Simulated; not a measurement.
# The (110) face of bcc W (6-atom slab): surface electronic structure

How far below the vacuum do the levels of the (110) face of bcc W (6-atom slab) lie, and where along the normal do they sit? Spin–orbit coupling is left out of the bands unless a step names it.

What experiments report for this system:
- Work function, clean W(110), literature thermionic value: 5.25 eV (thermionic emission (literature); single crystal used for calibration; Literature thermionic value used here to calibrate the spectrometer). Quoted in “Viable thermionic emission from graphene-covered metals”, 2012, arxiv:1204.5260.
- Relaxation, clean W(110), change of second interlayer spacing d23: 0 % (earlier experiment quoted in table; clean W(110) surface; quoted from earlier experiment, printed as 0 without uncertainty; caption gives percentage of the bulk lattice constant). Quoted in “Strain relaxation in small adsorbate islands: O on W(110)”, 2008, arxiv:0804.3953.
- Band energy, binding energy below Fermi level of the Dirac-like surface resonance crossing at surface Gamma (kx = 0, ky = 0): 1.25 eV (spin-resolved time-of-flight momentum microscopy (ARPES); clean W(110) single-crystal surface; Surface resonance overlapping bulk bands, not a true gap state; crossing energy read from momentum-microscopy band sections.). “Spin texture of time-reversal symmetry invariant surface states on W(110)”, 2016, pmc:4942615.

Calculated with an electronic-structure code; DFT, PBEsol, plane-wave PAW, scalar-relativistic; PAW set soft_1.

Report form: the programs' logs are mostly left out.

## (1) Starting point

It takes space group Im-3m (No. 229, cubic). The conventional cell has a = 3.165 Å, b = 3.165 Å, c = 3.165 Å, α = 90.00°, β = 90.00°, γ = 90.00°. Nearest to W lie 8 W at 2.74 Å.

## (2) The crystal that the slab is cut from

The crystal itself, as given and without relaxation, is the reference for what the surface changes.

File input.yaml:

```yaml
crystal:
  lattice:
    - [-1.582345, 1.582345, 1.582345]
    - [1.582345, -1.582345, 1.582345]
    - [1.582345, 1.582345, -1.582345]
  atoms:
    - { symbol: W, position: [0.0, 0.0, 0.0] }
kpoints:
  mp_grid: { grid: [10, 10, 10] }
scf:
  occupations: { method: fermi_dirac, width: 0.05 }
  n_extra_bands: 4
hamiltonian:
  xc: pbesol
  pseudopotentials: { kind: paw, paw: { folder: soft_1 }, xc_functional: pbe }
output:
  forces: true
  stress: true
```

Run with:

```sh
$ dft run input.yaml --threads 4 --pin off --max-ram 14336MiB --backend cpu --events-out ev --progress --plain --runs-dir out
```

Elapsed: 0.84 s, on 4 threads of Intel Xeon at 2.50GHz (Skylake/Cascade Lake), shared host; peak memory 0.29 GiB; 1.6 s of CPU time.

Numbers from this step:

```
free energy             : -10257.5766 eV
energy at zero smearing : -10257.5745 eV
smearing term TS        : 0.004270 eV
Fermi energy            : 22.39 eV
symmetry operations     : 48
pressure                : -2.843 GPa
```

At -2.8 GPa the cell is away from the equilibrium volume of this level: left free, it would shrink.

## (3) Relaxing the atoms

System of this step: W. The cell holds 6 atoms: 6 W. Its edges and angles: a = 2.741 Å, b = 4.476 Å, c = 27.189 Å, α = 90.0°, β = 90.0°, γ = 144.7°. It derives from W. How the cell was made: stoichiometric; both faces alike. Regions: L1, 1 atom (1 W); L2, 1 atom (1 W); L3, 1 atom (1 W); mid, 1 atom (1 W); rest, 2 atoms (2 W). Vacuum lies along c.

Levels and vacuum steps follow bond lengths, so the atoms are relaxed first. 2 atoms are held to stand for the bulk.

File input.yaml:

```yaml
crystal:
  lattice:
    - [2.7407019351, 0.0, 0.0]
    - [-3.6542692468, 2.5839585647, 0.0]
    - [0.0, 0.0, 27.1888687968]
  atoms:
    - { symbol: W, position: [1.0, 1.0, 0.70576194] }
    - { symbol: W, position: [1.0, 0.5, 0.623457164] }
    - { symbol: W, position: [1.0, 1.0, 0.541152388] }
    - { symbol: W, position: [1.0, 0.5, 0.458847612] }
    - { symbol: W, position: [1.0, 1.0, 0.376542836] }
    - { symbol: W, position: [1.0, 0.5, 0.29423806] }
kpoints:
  mp_grid: { grid: [18, 18, 1] }
scf:
  occupations: { method: fermi_dirac, width: 0.05 }
  n_extra_bands: 8
hamiltonian:
  xc: pbesol
  pseudopotentials: { kind: paw, paw: { folder: soft_1 }, xc_functional: pbe }
output:
  forces: true
  write_potential: true
  volumetric_format: []
relax:
  f_tol: 0.03
  max_steps: 45
  constraints: [{ sites: [2, 3] }]
```

The job ended after 2 min (4 threads; peak memory 1 GiB; 7.7 min of CPU time).

Step by step:

```csv
step,energy less that of the first step (eV),largest force component (eV/Å)
1,0.0000,0.8440
2,0.1013,1.6925
3,-0.0833,0.2451
4,-0.0861,0.0838
5,-0.0872,0.0015
```

Relaxation step 2 was tried and not accepted.

Forces are held to the 8 operations that the run works with; a distortion that breaks them can't arise in this run.

The atoms that moved most (Å):

```csv
atom,dx,dy,dz,length
W1,0.000,0.000,-0.104,0.104
W6,0.000,0.000,0.104,0.104
W2,0.000,0.000,-0.007,0.007
W5,0.000,0.000,0.007,0.007
```

The relaxed structure:

```xyz
6
Lattice="2.7407 0.0000 0.0000 -3.6543 2.5840 0.0000 0.0000 0.0000 27.1889" Properties=species:S:1:pos:R:3
W    -0.9136    2.5840   19.0846
W     0.9136    1.2920   16.9444
W    -0.9136    2.5840   14.7133
W     0.9136    1.2920   12.4755
W    -0.9136    2.5840   10.2445
W     0.9136    1.2920    8.1043
```

This step gave:

- free energy: -61542.3456 eV
- energy at zero smearing: -61542.3289 eV
- smearing term TS: 0.03347 eV
- Fermi energy: 8.583 eV
- symmetry operations: 8
- work function, upper face: 4.891 eV
- work function, lower face: 4.891 eV

The relaxation ends 15 meV an atom lower, with a largest force component of 0.0015 eV/Å on the free atoms.

## (4) Bands by layer

The main run: bands along the zone's path, each state's share in the top and middle regions, the DOS and the planar potential.

File input.yaml:

```yaml
crystal:
  lattice:
    - [2.7407019351, 0.0, 0.0]
    - [-3.6542692468, 2.5839585647, 0.0]
    - [0.0, 0.0, 27.1888687968]
  atoms:
    - { symbol: W, position: [1.0, 1.0, 0.7019253463] }
    - { symbol: W, position: [1.0, 0.5, 0.6232113808] }
    - { symbol: W, position: [1.0, 1.0, 0.541152388] }
    - { symbol: W, position: [1.0, 0.5, 0.458847612] }
    - { symbol: W, position: [1.0, 1.0, 0.3767886192] }
    - { symbol: W, position: [1.0, 0.5, 0.2980746537] }
kpoints:
  mp_grid: { grid: [24, 24, 1] }
scf:
  occupations: { method: fermi_dirac, width: 0.05 }
  n_extra_bands: 8
hamiltonian:
  xc: pbesol
  pseudopotentials: { kind: paw, paw: { folder: soft_1 }, xc_functional: pbe }
output:
  forces: true
  write_potential: true
  volumetric_format: []
  dos:
    projected: true
    de: 0.05
    e_range: [-30, 12]
    method: { smearing: { sigma: 0.15, scheme: gaussian } }
  eigenstates:
    kpoints:
      - [0.5, 0.0, 0.0]
      - [0.45833333, 0.0, 0.0]
      - [0.41666667, 0.0, 0.0]
      - [0.375, 0.0, 0.0]
      - [0.33333333, 0.0, 0.0]
      - [0.29166667, 0.0, 0.0]
      # [... 32 more points ...]
      - [0.05, 0.05, 0.0]
      - [0.025, 0.025, 0.0]
    e_range: [-8.0, 4.0]
    unfold:
      supercell_matrix: [[1, 0, 0], [0, 1, 0], [0, 0, 1]]
      layers:
        axis: 3
        edges: [0.150956, 0.417818, 0.417918, 0.582082, 0.582182, 0.849044]
```

Wall time 69 s (4 threads); peak memory 1.3 GiB.

This step gave:

- free energy: -61542.3580 eV
- energy at zero smearing: -61542.3438 eV
- smearing term TS: 0.02858 eV
- Fermi energy: 8.590 eV
- zero of energy: Fermi level
- share of occupied states in no projected shell: 0.0225 of the occupied states in the window
- DOS at the Fermi level: 3.511 states/eV/cell
- work function, upper face: 4.886 eV
- work function, lower face: 4.886 eV

A(k,E), total over k along the path and E. Zero: Fermi level.

Values in eV⁻¹, 12 rows by 16 columns, each cell a mean:
```
1.2 2.2 1.8 2.3 2.5 0.6 0.4 0.6 2.5 2.2 2.5 2.0 2.3 2.3 1.3 0.4
0.6 2.3 1.5 2.5 2.7 0.9 2.9 1.8 2.4 3.2 2.8 0.9 2.4 2.6 0.9 2.7
2.3 1.7 3.5 5.0 5.5 2.9 0.7 1.5 2.5 1.3 2.6 2.7 4.0 7.0 2.8 1.4
0.7 3.2 3.7 4.6 5.3 5.0 2.7 3.2 2.5 2.0 3.8 5.5 4.9 4.6 6.0 2.8
2.8 3.2 4.2 2.7 2.2 4.5 2.2 4.4 3.5 1.9 2.7 4.2 3.8 1.7 4.3 2.7
2.1 4.6 6.9 3.0 2.7 3.9 5.7 5.2 3.9 4.3 5.4 4.0 3.3 2.7 3.3 5.4
2.6 5.0 2.0 0.5 0.2 0.3 0.5 1.2 2.0 1.9 2.8 2.6 0.5 0.3 0.3 0.5
3.6 4.7 1.3 0.6 0.1 2.4 2.8 2.2 4.9 6.1 4.5 2.0 1.1 0.1 1.8 2.7
4.8 0.5 1.7 1.3 1.3 1.9 2.3 3.4 2.2 2.2 1.8 2.1 1.6 0.4 2.3 2.0
2.0 0.1 1.1 2.3 2.3 1.8 3.2 2.1 1.3 0.9 0.1 1.5 1.7 2.8 1.1 3.4
0.1 0.0 0.6 1.1 1.2 1.4 0.2 0.1 0.1 0.1 0.0 0.7 1.1 1.3 1.5 0.3
0.0 0.0 0.5 1.0 1.1 0.7 0.0 0.0 0.0 0.0 0.0 0.3 1.2 1.2 1.0 0.1
```
Columns: k along the path (Å⁻¹) from 0 to 7.48 (not evenly spaced); rows upwards: E (eV) from -7.7 to 0.353.

A(k,E), top over k along the path and E. Zero: Fermi level.

Ten even steps from '0' (0.01 eV⁻¹) to '9' (3.55 eV⁻¹), each cell a mean:
```
133112021100010331323021112000
004001524200000012111213343010
001401123012411155315002122033
101331323201020220451213233011
220244494241001311121232972430
112543557521323400123456566413
001234333642122211124543335531
012133201441015221132544013520
434242121233135412112332212242
022654112355766644655231112556
123464332113331222443334332123
145312000000001112223200000000
136320000000001211231220000000
524302000142332466543210000433
251112000212211233533022001112
530000100221023212102201002211
410010203002532121000203012014
200010243023220011000111440132
000001020110000000000000210110
000000100010000000000010000100
000001001000000000000001000100
000001010100000000000011111000
```
Columns: k along the path (Å⁻¹) from 0 to 7.48 (not evenly spaced); rows upwards: E (eV) from -7.7 to 0.353.

A(k,E), middle over k along the path and E. Zero: Fermi level.

Ten even steps from '0' (0.01 eV⁻¹) to '9' (3.13 eV⁻¹), each cell a mean:
```
201221001000010152123021001000
000011212100000001311111112000
000201001002510221210001011014
200111222003040111110002221012
330133494023000212121012970040
112122467341423300215335575323
002323567852123333346834668731
023344613841014220252668117520
334455233442126521122474333431
024898101484449645565352011864
344594443339884222446644433279
143412100000101112113300000001
228210000000001311231110000000
327711000132331676541220000322
164121000101111368983021000001
570112000321013212217211001310
730010201202336311000502003013
400020313037661133000112221256
000001152121100010000111441121
000000100020000000000010000210
000001102000000000000001011000
000000020200000000000020210200
```
Columns: k along the path (Å⁻¹) from 0 to 7.48 (not evenly spaced); rows upwards: E (eV) from -7.7 to 0.353.

Peaks of A(k,E) at the labelled points: for each region the eleven nearest the zero at most, each over 6 % of that point's highest, and the highest may be left out; weight and spread sum the levels within three half widths or 0.3 eV, so near peaks share levels. Peaks of the spectral function, the first 40 of 87 rows:

```csv
point,weight on,E (eV),A (1/eV),weight near the peak,rms spread of levels (eV)
"(½,0)",total,-1.34,6.51,1,0
"(½,0)",total,-1.02,6.504,1,0
"(½,0)",total,0.3,6.788,2,0.127
"(½,0)",top,-1.34,2.001,0.307,0
"(½,0)",top,-1.02,2.036,0.313,0
"(½,0)",top,0.3,1.731,0.552,0.127
"(½,0)",middle,-1.34,2.507,0.386,0
"(½,0)",middle,-1.02,2.429,0.373,0
"(½,0)",middle,0.3,3.322,0.895,0.127
Γ,total,-2.1,6.83,2,0.146
Γ,total,-1.8,7.158,3,0.118
Γ,total,-1.56,11.29,4,0.178
Γ,total,-1.3,10.2,7,0.177
Γ,total,-1.18,19.02,5,0.066
Γ,total,-0.46,6.572,1,0
Γ,total,0.14,6.428,1,0
Γ,top,-2.76,1.831,0.285,0
Γ,top,-2.1,1.711,0.548,0.145
Γ,top,-1.8,2.163,0.947,0.121
Γ,top,-1.54,3.923,1.266,0.176
Γ,top,-1.2,7.103,1.745,0.062
Γ,top,-0.46,2.85,0.437,0
Γ,top,0.14,2.803,0.439,0
Γ,middle,-2.1,3.406,0.902,0.144
Γ,middle,-1.8,2.823,1.104,0.109
Γ,middle,-1.58,4.603,1.466,0.18
Γ,middle,-1.3,3.191,2.218,0.196
Γ,middle,-1.14,6.312,1.507,0.074
Γ,middle,-0.46,0.871,0.125,0
Γ,middle,0.14,0.807,0.12,0
"(0,½)",total,-4.76,12.8,2,0
"(0,½)",total,-3.58,12.79,2,0
"(0,½)",total,-3.24,13.18,4,0.14
"(0,½)",total,-2.96,12.92,4,0.14
"(0,½)",total,-1.76,12.73,2,0
"(0,½)",total,-0.6,12.71,2,0
"(0,½)",top,-4.76,4.6,0.72,0
"(0,½)",top,-3.58,2.479,0.374,0
"(0,½)",top,-3.24,5.244,1.581,0.14
"(0,½)",top,-2.96,4.987,1.581,0.14
```

The DOS has structure finer than the step of the table below, so its rows give means over 0.5 eV, whole bins alone (the curve runs from -11.3 to 0.125 eV). Peaks (eV: height): total -4.67: 6.43, -3.08: 9.41, -2.08: 8.39; W 5d -4.58: 5.29, -3.08: 8.94, -2.08: 7.36; W 6s -6.08: 1.50, -1.98: 0.730; W 6p* -4.58: 0.132, -2.88: 0.235, -1.88: 0.380, -0.78: 0.341.

* holds the states left over by the projection beside any projected weight of its own. The DOS by E, zero at the Fermi level; means over each step; values in states/eV/cell:

```csv
E (eV),total,W 5d,W 6s,W 6p*
-10.5,0,0,0,0
-10.0,2.0e-4,0,1.9e-4,1.7e-6
-9.5,0.0816,1.7e-4,0.0806,8.6e-4
-9.0,0.206,0.00140,0.201,0.00347
-8.5,0.377,0.00749,0.360,0.00909
-8.0,0.450,0.0180,0.419,0.0135
-7.5,0.626,0.0510,0.554,0.0208
-7.0,0.837,0.115,0.693,0.0292
-6.5,1.43,0.461,0.931,0.0412
-6.0,3.29,1.88,1.35,0.0618
-5.5,4.31,3.00,1.23,0.0785
-5.0,5.27,4.14,1.02,0.103
-4.5,5.67,4.72,0.835,0.117
-4.0,3.19,2.88,0.239,0.0778
-3.5,6.69,6.45,0.104,0.134
-3.0,8.90,8.44,0.238,0.218
-2.5,6.45,5.91,0.332,0.208
-2.0,7.94,6.93,0.656,0.351
-1.5,6.78,5.82,0.635,0.322
-1.0,4.37,3.58,0.478,0.314
-0.5,3.48,2.85,0.343,0.278
```

Sums over each group's atoms; a table of it gives point samples, which can step over narrow peaks. The DOS of the group by E, zero at the Fermi level; 7 of 10 lines; values in states/eV:

```csv
E (eV),other layers: W 5d,layer 3: W 5d,middle: W 5d,layer 1: W 5d,layer 2: W 5d,other layers: W 6s,layer 1: W 6s
-11.22,0,0,0,0,0,0,0
-10.62,0,0,0,0,0,0,0
-10.03,0,0,0,0,0,0,0
-9.62,1.1e-5,2.7e-6,2.7e-6,2.6e-6,8.1e-6,0.00387,7.1e-4
-9.03,4.3e-4,1.2e-4,1.2e-4,2.3e-4,2.1e-4,0.0424,0.00766
-8.43,0.00284,0.00131,0.00131,9.5e-4,0.00188,0.124,0.0310
-7.83,0.00628,0.00486,0.00486,0.00273,0.00355,0.136,0.0340
-7.22,0.0226,0.0184,0.0184,0.00841,0.0142,0.200,0.0705
-6.83,0.0363,0.0306,0.0306,0.0126,0.0238,0.206,0.0751
-6.22,0.336,0.333,0.333,0.0915,0.244,0.377,0.145
-5.62,0.806,0.507,0.507,0.212,0.594,0.409,0.175
-5.03,1.26,0.709,0.709,0.354,0.906,0.337,0.196
-4.42,1.61,0.705,0.705,0.689,0.916,0.292,0.218
-4.03,0.953,0.450,0.450,0.446,0.507,0.0889,0.0710
-3.42,2.28,1.64,1.64,0.728,1.55,0.0369,0.0266
-2.83,2.54,1.35,1.35,1.33,1.21,0.0967,0.0607
-2.23,2.04,1.25,1.25,1.09,0.953,0.149,0.0713
-1.62,2.24,0.886,0.886,1.53,0.708,0.231,0.166
-1.23,1.73,0.544,0.544,1.17,0.566,0.254,0.198
-0.62,1.17,0.303,0.303,0.842,0.331,0.150,0.123
-0.03,1.06,0.366,0.366,0.729,0.327,0.131,0.101
```

This run's widths, added to any smearing of the DOS itself: Gaussian 0.45 eV, Lorentzian 0.2 eV plus 0.03 an eV of depth. Intensity against binding energy, zero at the Fermi level; values in % of the maximum within 13 eV:

```csv
binding energy (eV),21.2 eV,100 eV,250 eV,1486.7 eV,9251.7 eV
-1,1.94,2.03,2.05,1.95,2.05
0,21.1,22.5,22.4,21.0,22.1
1,53.1,56.8,56.5,53.0,55.7
2,87.5,89.6,90.5,87.9,90.8
3,99.3,99.5,99.4,99.3,99.4
4,50.6,50.9,52.2,51.1,52.9
5,51.9,52.5,57.8,54.0,60.5
6,24.3,25.2,31.7,26.9,35.2
7,4.56,5.49,9.25,6.09,11.3
8,1.58,2.20,4.49,2.52,5.76
9,0.797,1.11,2.26,1.27,2.92
10,0.499,0.559,0.787,0.593,0.915
11,0.357,0.379,0.464,0.391,0.511
```

Maxima picked by a test of local sharpness, so broad peaks and shoulders can be missing; peaks within 0.45 eV of a curve's cut are left out. Valence peaks, by row:

```csv
photon energy (eV),binding energy (eV),height (% of the maximum within 13 eV),main shell,its share (%)
21.2,4.65,58.11,W 5d,99.77
21.2,3.05,100,W 5d,99.86
21.2,2,87.65,W 5d,99.73
100,4.6,59.01,W 5d,97.42
100,3.05,100,W 5d,99.42
100,1.95,89.7,W 5d,98.64
250,4.65,63.04,W 5d,89.95
250,3.05,100,W 5d,97.76
250,2,90.59,W 5d,94.76
1487,4.65,59.72,W 5d,96.62
1487,3.05,100,W 5d,99.25
1487,2,88.01,W 5d,98.19
9252,4.7,65.05,W 5d,86.32
9252,3.05,100,W 5d,96.91
9252,2,90.91,W 5d,92.7
```

The planar mean, electrostatic potential oscillates, so the rows of the table below give means over windows of 2.19 Å about each position, cut where the curve ends. Its maxima inside the range that stand out by 2 % of the span (Å: eV): 9.2: -3.66, 11.3: -2.86, 13.6: -2.65, 15.9: -2.86, 18.0: -3.66. Its minima: 8.1: -18.2, 10.2: -18.7, 12.5: -18.6, 14.7: -18.6, 17.0: -18.7, 19.1: -18.2.

From the Fermi level. Planar mean, electrostatic potential against z; means over each step:

z (Å), planar mean, electrostatic potential (eV) and a bar from the least value:
```
     1.09        4.9 ##############################
     3.29        4.9 ##############################
     5.48        4.6 #############################
     7.67       -9.6 ####
     9.86      -11.9 
    12.05      -11.4 #
    14.24      -11.3 #
    16.43      -11.5 #
    18.62      -11.6 
    20.81        1.9 #########################
    23.00        4.9 ##############################
    25.19        4.9 ##############################
```

Shapes are the site's partial DOS without matrix elements, which overweights lines from ligand s bands. Intensity, W L-beta5 against emission energy less the core level's binding energy, zero at the Fermi level; read off at these points:

emission energy less the core level's binding energy (eV), intensity, W L-beta5 (% of the unpolarised maximum) and a bar from the least value:
```
   -11.00       12.9 
   -10.50       14.6 #
   -10.00       16.7 #
    -9.50       19.3 ##
    -9.00       22.5 ###
    -8.50       26.3 #####
    -8.00       31.1 ######
    -7.50       36.8 ########
    -7.00       43.7 ###########
    -6.50       51.5 #############
    -6.00       60.1 ################
    -5.50       69.1 ###################
    -5.00       77.7 ######################
    -4.50       85.7 #########################
    -4.00       92.4 ###########################
    -3.50       97.3 #############################
    -3.00       99.8 ##############################
    -2.78      100.0 ##############################
    -2.50       99.4 ##############################
    -2.00       95.9 #############################
    -1.50       89.6 ##########################
    -1.00       81.2 ########################
    -0.50       71.6 ####################
     0.00       61.6 #################
     0.50       52.1 ##############
     1.00       43.7 ###########
```

(Part 1 of 2 ends here.)

[Logs are printed without paths, hosts, clocks, repeated set-up lines and the standing remarks that a program may print on its own settings, such as how far it seeks lower states.]

[Hosts, paths, dates, database ids (printed as entryN), source tags and the programs' standing remarks are cut or masked in the printed files.]

[Maps of the electrostatic potential energy from the program leave out the sawtooth potential of an applied field or a dipole correction, so their vacuum need not be flat; work functions include it.]
